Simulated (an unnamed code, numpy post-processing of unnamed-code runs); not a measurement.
# Seebeck coefficient of p-type CdTe at 300 K: Pisarenko slope, density-of-states mass and extrapolation to heavy doping

A Seebeck coefficient known at a few dopings can yield an effective mass and an estimate for samples not yet made or calculated. For p-type CdTe, four computed values are used here to find the slope of the Pisarenko plot, the density-of-states mass, and |S| at two heavier dopings kept out of the fit. The first attempt at the extrapolation contains an error, which is found and corrected further on.

## From the Boltzmann equation to a straight line

Let $E$ be the hole energy measured from the band edge into the band, and $\mu$ the Fermi level on the same scale. The Boltzmann equation gives

$$|S|=\frac{1}{eT}\left[\frac{\int E\,\sigma(E)\,(-\partial f/\partial E)\,dE}{\int \sigma(E)\,(-\partial f/\partial E)\,dE}-\mu\right],\qquad \sigma(E)\propto \tau v^2 g .$$

The relaxation time $\tau$ is taken as constant. In a parabolic band $v^2\propto E$ and the density of states $g\propto E^{1/2}$, so $\sigma\propto E^{3/2}$. Integration by parts, with $\eta=\mu/k_BT$, gives

$$|S|=\frac{k_B}{e}\left[\frac{5}{3}\frac{F_{3/2}(\eta)}{F_{1/2}(\eta)}-\eta\right],\qquad F_j(\eta)=\int_0^\infty\frac{t^j\,dt}{e^{t-\eta}+1}.$$

In zincblende CdTe a heavy-hole and a light-hole band meet at the zone centre, and both are warped. The formula survives this as long as each energy grows as $k^2$ along every direction, because the powers of $E$ in $v^2$ and $g$ are then unchanged. The mass $m_d$ counts the states of all these bands together and belongs to no single one.

The doping is $n=N\,(2/\sqrt{\pi})F_{1/2}(\eta)$, with

$$N=2\left(\frac{2\pi m_d k_BT}{h^2}\right)^{3/2}.$$

Far from degeneracy $\eta=\ln(n/N)$ and the ratio of integrals is 3/2, so

$$|S|=\frac{k_B}{e}\left(\frac52-\ln\frac nN\right).$$

This is a straight line in $\ln n$ with slope $-k_B/e$, whatever the mass. The next order in $x=n/N$ gives $\eta=\ln x+x/\sqrt8$, while $5/2$ becomes $(5/2)(1+x/2^{5/2})$. Hence

$$|S|=\frac{k_B}{e}\left[\frac52-\ln x+c\,x\right],\qquad c=\frac{5}{2^{7/2}}-\frac{1}{\sqrt8}=0.0884 .$$

## The fit

The values of |S| come from a density-functional band structure (r2SCAN with spin-orbit coupling) put through the Boltzmann equation. Bands are rigid, dopants fully ionised, and phonon drag is left out. Starting structures of one or more of the runs came from the Crystallography Open Database.

| quantity | symbol | value | unit | origin |
| --- | --- | --- | --- | --- |
| temperature | $T$ | 300 | K | setting of the series |
| first withheld doping | $n_1^*$ | 3.0×10¹⁹ | cm⁻³ | setting of the series |
| second withheld doping | $n_2^*$ | 1.0×10²⁰ | cm⁻³ | setting of the series |
| ∣S∣ at the lightest fitted doping, 1×10¹⁷ cm⁻³ | $∣S_0∣$ | 668.4 | µV/K | computed [1] |

[1] Computed: unnamed-code runs, post-processed, DFT r2SCAN, spin-orbit coupling, plane waves, PAW.

Constants: $k_B$ = 8.6173×10⁻⁵ eV/K; $m_0$ = 9.1094×10⁻³¹ kg; $h$ = 6.6261×10⁻³⁴ J s; $k_B$ = 1.3806×10⁻²³ J/K.

Fitted rows, X = ln(n/10¹⁸ cm⁻³); u = X less its mean, w = |S| less its mean; the sums of the last two columns are S_xx and S_xy (computed: unnamed-code runs, post-processed, DFT r2SCAN, spin-orbit coupling, plane waves, PAW):

| n (cm⁻³) | X | ∣S∣ (µV/K) | u | w | u² | u·w |
| --- | --- | --- | --- | --- | --- | --- |
| 1×10¹⁷ | −2.303 | 668.4 | −2.5777 | 220.95 | 6.645 | −569.54 |
| 1×10¹⁸ | 0.000 | 470.3 | −0.2747 | 22.85 | 0.075 | −6.28 |
| 3×10¹⁸ | 1.099 | 376.3 | 0.8243 | −71.15 | 0.679 | −58.65 |
| 1×10¹⁹ | 2.303 | 274.8 | 2.0283 | −172.65 | 4.114 | −350.19 |
| sum | 1.099 | 1789.8 |  |  | 11.513 | −984.66 |
| mean | 0.2747 | 447.45 |  |  |  |  |

The least-squares slope and the intercept at $10^{18}$ cm⁻³ are

$$b=\frac{S_{xy}}{S_{xx}}=\frac{-984.66}{11.513}=-85.53\ \mu\text{V/K},$$

$$a=447.45-(-85.53)\times0.2747=470.95\ \mu\text{V/K}.$$

Residuals of the line, |S| less (intercept + slope × X) (arithmetic):

| X | ∣S∣ | line | residual |
| --- | --- | --- | --- |
| −2.303 | 668.4 | 667.93 | 0.47 |
| 0.000 | 470.3 | 470.95 | −0.65 |
| 1.099 | 376.3 | 376.95 | −0.65 |
| 2.303 | 274.8 | 273.97 | 0.83 |

The root of the sum of squared residuals over $4-2=2$ is $s=0.94$ µV/K. The residuals are positive at both ends and negative between, so the points curve slightly upward, as the term $c\,x$ requires.

## The mass

In the units of the plot,

$$\frac{k_B}{e}=8.6173\times10^{-5}\ \text{V/K}\times10^{6}=86.17\ \mu\text{V/K}.$$

The intercept would give $N$, but it carries some degeneracy from the heavier rows. The lightest row is cleaner:

$$N=n\,e^{\,e|S_0|/k_B-5/2}=10^{17}\exp\left(\frac{668.4}{86.17}-2.5\right)=1.92\times10^{19}\ \text{cm}^{-3}.$$

Solving the definition of $N$ for the mass, with $N$ in m⁻³ and $2\pi k_BT=2.602\times10^{-20}$ J,

$$m_d=\frac{h^2}{2\pi k_BT}\left(\frac N2\right)^{2/3}=\frac{(6.6261\times10^{-34})^2}{2.602\times10^{-20}}\left(\frac{1.92\times10^{25}}{2}\right)^{2/3}\text{kg}=0.837\,m_0,$$

after division by $m_0=9.1094\times10^{-31}$ kg. The same recipe can be applied to every row.

Mass that the same recipe gives from each fitted row (a rise at the heaviest rows holds the degeneracy that the recipe omits) (arithmetic):

| n (cm⁻³) | m_d (m₀) |
| --- | --- |
| 1×10¹⁷ | 0.836 |
| 1×10¹⁸ | 0.838 |
| 3×10¹⁸ | 0.843 |
| 1×10¹⁹ | 0.857 |

The first entry differs from 0.837 only through the rounding of $N$. The rise down the table comes from the omitted term $c\,x$, which the recipe mistakes for extra mass.

## Extrapolating the line

At the first withheld doping, $n_1^*=3.0\times10^{19}$ cm⁻³, the fitted line gives

$$|S_1|_{\rm line}=470.95+(-85.53)\log_{10}\frac{3.0\times10^{19}}{10^{18}}=344.6\ \mu\text{V/K}.$$

This cannot be right. The fitted row at $1\times10^{19}$ cm⁻³ has only 274.8 µV/K, and |S| should fall with further doping. The rows at $10^{18}$ and $10^{19}$ cm⁻³, one decade apart, differ by nearly 200 µV/K, far more than the slope just applied to a decade.

The fault is in the logarithm. The fit used $X=\ln n$, so $b$ is the change per unit of the natural logarithm. A decade is 2.303 such units, worth nearly 200 µV/K. With the natural logarithm,

$$|S_1|_{\rm line}=470.95-85.53\,\ln\frac{3.0\times10^{19}}{10^{18}}=180.0\ \mu\text{V/K},$$

and at $n_2^*=1.0\times10^{20}$ cm⁻³

$$|S_2|_{\rm line}=470.95-85.53\,\ln\frac{1.0\times10^{20}}{10^{18}}=77.1\ \mu\text{V/K}.$$

## Adding degeneracy

At the first withheld doping $x=3.0\times10^{19}/1.92\times10^{19}=1.562$, and

$$|S_1|_{\rm corr}=86.17\,(2.5-0.4463+0.1381)=188.9\ \mu\text{V/K}.$$

At the second, $x_2=1.0\times10^{20}/1.92\times10^{19}=5.21$, and

$$|S_2|_{\rm corr}=86.17\,(2.5-1.651+0.0884\times5.21)=113\ \mu\text{V/K}.$$

An expansion in $x$ has no clear licence at $x=5.21$, so the full integrals are needed as a check. With $t=u^2$ they become

$$F_j(\eta)=\int_0^\infty \frac{2u^{2j+1}\,du}{e^{u^2-\eta}+1},$$

and a trapezoidal sum in steps of 0.25 from $u=0$ to 5 is sufficient. Halving an interval in $\eta$ until $(2/\sqrt\pi)F_{1/2}(\eta)=5.21$ gives $\eta_2=3.38$.

Fermi integrals at that η (arithmetic):

| j | F_j(η) |
| --- | --- |
| 1/2 | 4.624 |
| 3/2 | 12.80 |

$$|S_2|_{\rm par}=86.17\left(\frac53\times\frac{12.80}{4.624}-3.38\right)=106\ \mu\text{V/K}.$$

## Comparison with the full calculation

The references for |S| are the withheld members of the same computed series. They test the parabolic description of these bands and say nothing about measured CdTe.

| quantity | estimate | reference | unit | estimate less reference |
| --- | --- | --- | --- | --- |
| ∣S∣ at 3×10¹⁹ cm⁻³, fitted line | 180.0 | 186.9 (a) | µV/K | −6.9 (−3.7 %) |
| the same, with the degeneracy term | 188.9 | 186.9 (a) | µV/K | +2.0 (+1.1 %) |
| ∣S∣ at 1×10²⁰ cm⁻³, fitted line | 77.1 | 105 (a) | µV/K | −27.9 (−27 %) |
| the same, with the degeneracy term | 113 | 105 (a) | µV/K | +8.0 (+7.6 %) |
| the same, parabolic band with the full integrals | 106 | 105 (a) | µV/K | +1.0 (+1.0 %) |
| size of the slope: k_B/e against the fitted one | 86.17 | 85.53 (b) | µV/K | +0.64 (+0.7 %) |
| density-of-states mass, against the value from the integrated density of states at 300 K | 0.837 | 0.836 (c) | m₀ | +0.0010 (+0.1 %) |

(a) Full calculation of the withheld doping, by unnamed-code runs, post-processed, DFT r2SCAN, spin-orbit coupling, plane waves, PAW.

(b) The fit above.

(c) Full calculation, as in [1].

The fitted slope is slightly shallower than $k_B/e$, as expected when the heaviest fitted row already has $x$ near 0.5. The mass agrees with the one from counting states. Since both rest on the same bands, this confirms the constant 5/2 and is no independent test of the mass.

The straight line falls short at both withheld dopings because it lacks the growing positive term $c\,x$. The corrected form errs the other way. At the heavier doping it lies 7 µV/K above the full parabolic result, which itself agrees with the reference, so the miss there comes from cutting off the series. The first neglected term scales as $x^2$, which makes its share at the lighter doping only about 0.6 µV/K. The remaining microvolt or so may reflect a slight departure from parabolic bands; that is a conjecture.

## Where the description ends

Further members of the series, neither fitted nor withheld (lighter or heavier dopings) (computed: unnamed-code runs, post-processed, DFT r2SCAN, spin-orbit coupling, plane waves, PAW):

| n (cm⁻³) | ∣S∣ (µV/K) |
| --- | --- |
| 3×10²⁰ | 57.1 |
| 1×10²¹ | 31.5 |

The straight line reaches zero near $2.5\times10^{20}$ cm⁻³, while the computed |S| stays positive beyond it. In the strongly degenerate limit the bracket in |S| falls as $1/\eta$ and $\eta$ grows as $n^{2/3}$, so a parabolic band gives $|S|\propto n^{-2/3}$. That law would take the first of these two values to about 26 µV/K at the second doping. The computed value is higher, so here the parabolic band itself fails. Such hole densities are in any case hard to reach in CdTe, where native defects tend to compensate acceptors.

For a real sample the larger doubt is the constant relaxation time. Far from degeneracy, acoustic-phonon scattering would replace 5/2 by 2 and lower |S| by about 40 µV/K; ionised impurities would replace it by 4 and raise |S| by about 130 µV/K. The slope would stay the same. An error of a tenth in the computed mass would shift |S| by only about 13 µV/K.

The next better calculation is therefore one with energy-dependent scattering from computed electron-phonon coupling and ionised impurities. CdTe is polar, so its polar optical phonons have to be included as well. Acoustic phonons pull |S| down and ionised impurities push it up, so even the sign of the net change depends on how the mechanisms share the scattering.

Wall times in the study that this comes from, which may hold more runs than are used here (unnamed code, CdTe, 2 atoms), all on 4 threads of Arm Neoverse V2, shared host:

| run | level | k-mesh | cutoff | dense mesh | runs | wall time |
| --- | --- | --- | --- | --- | --- | --- |
| relaxation of atoms and states at listed k-points | LDA | 8×8×8 | 420 eV | – | 2 | 9.4 to 9.6 s each |
| relaxation of atoms and states at listed k-points | PBE | 6×6×6 | 420 eV | – | 2 | 5 to 5.2 s each |
| relaxation of atoms and states at listed k-points | PBEsol | 6×6×6 | 420 eV | – | 2 | 5 to 5.3 s each |
| relaxation of atoms and states at listed k-points | r2SCAN | 6×6×6 | 500 eV | – | 2 | 14 to 15 s each |
| relaxation of atoms and states at listed k-points | LDA, spin-orbit | 8×8×8 | 420 eV | – | 2 | 37 s each |
| SCF | r2SCAN, spin-orbit | 10×10×10 | 500 eV | – | 1 | 18 s |
| SCF, dense-mesh levels and bands, from a saved state | r2SCAN, spin-orbit | 10×10×10 | 500 eV | 14×14×14 | 1 | 49 s |
